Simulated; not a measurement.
# MgRh (Pm-3m): vibrational entropy S against temperature, fitted and tested on a withheld row

System: MgRh (Pm-3m), 1 Mg and 1 Rh in the cell. Cell as run: a = 3.082, b = 3.082, c = 3.082 Å, angles 90.0, 90.0, 90.0°, 2 atoms. From the study “MgRh (Pm-3m): phonons and vibrational spectra”.

Method: DFT PBEsol, scalar-relativistic, plane waves, PAW. Settings shared by all rows: cutoff 420 eV, 12×12×12 k-mesh, 4×4×4 q-mesh, Methfessel-Paxton occupations, smearing width 0.15 eV. The program's warnings: eigensolver not converged. The phonon runs are without spin polarisation, although the cell has an odd electron count. A phonon run warned that its eigensolver left some bands unconverged in a pass. These are harmonic frequencies at zero temperature: anharmonic shifts, linewidths and thermal expansion are left out.

Harmonic thermodynamic functions per atom, from the density of states. Interpolated from a 4×4×4 q mesh.

The table, with one value held back:

| temperature (K) | vibrational entropy S (J/mol-atom/K) |
| --- | --- |
| 0 | 0.00 |
| 50 | 2.61 |
| 100 | 9.08 |
| 200 | 20.93 |
| 300 | 29.71 |
| 400 | 36.39 |
| 500 | 41.72 |
| 600 | 46.13 |
| 700 | ? |
| 800 | 53.17 |
| 900 | 56.08 |
| 1000 | 58.68 |

Q: Choose a law, fit it, and give the withheld vibrational entropy S (temperature = 700 K).

**Law.** At high temperature the harmonic entropy is S = 3R [ln(T/θ₀) + 1] + b/T², with kθ₀ the geometric mean of ħω, so S − 3R ln T is a straight line in 1/T² (3R = 24.943 J/(mol K), T in K). Only rows from 300 K up are used. In symbols, S − 3R ln T = c0 + c1 (10⁴/T²), with vibrational entropy S in J/mol-atom/K.

**Fit.** Least squares on 7 rows: the means are 0.0399084 for 10⁴/T² and -113.304 for S − 3R ln T; the sums about the means are Sxx = 0.00797109 and Sxy = 0.0839055. So c1 = Sxy/Sxx = 10.5262 and c0 = -113.304 − c1 × 0.0399084 = -113.724.

| temperature (K) | 10⁴/T² | S − 3R ln T | computed | fit | computed − fit |
| --- | --- | --- | --- | --- | --- |
| 300 | 0.11111 | -112.5617 | 29.71 | 29.717 | -0.007 |
| 400 | 0.0625 | -113.0575 | 36.39 | 36.381 | 0.009 |
| 500 | 0.04 | -113.2935 | 41.72 | 41.711 | 0.009 |
| 600 | 0.027778 | -113.4312 | 46.13 | 46.130 | 0.000 |
| 800 | 0.015625 | -113.5669 | 53.17 | 53.177 | -0.007 |
| 900 | 0.012346 | -113.5949 | 56.08 | 56.081 | -0.001 |
| 1000 | 0.01 | -113.6229 | 58.68 | 58.684 | -0.004 |

The intercept is 3R (1 − ln θ₀), so θ₀ = exp(1 − c0/3R) = 260 K, or 180 cm⁻¹.

**Prediction.** At temperature = 700 K, 10⁴/T² = 0.020408, the fit gives S − 3R ln T = -113.5092, so the law predicts 49.897 J/mol-atom/K. The computed value is 49.90 J/mol-atom/K, within one unit of its last digit of the prediction. The row lies between fitted rows, so this is an interpolation.

Run time: 4.6 min on 4 threads of Intel Xeon Platinum 8488C (Sapphire Rapids), shared host (DFPT phonons, PBEsol, MgRh, 2 atoms, k-mesh 12×12×12, cutoff 420 eV, q-mesh 4×4×4).

[Hosts, paths, dates, database ids (printed as entryN), source tags and the programs' standing remarks are cut or masked in the printed files.]
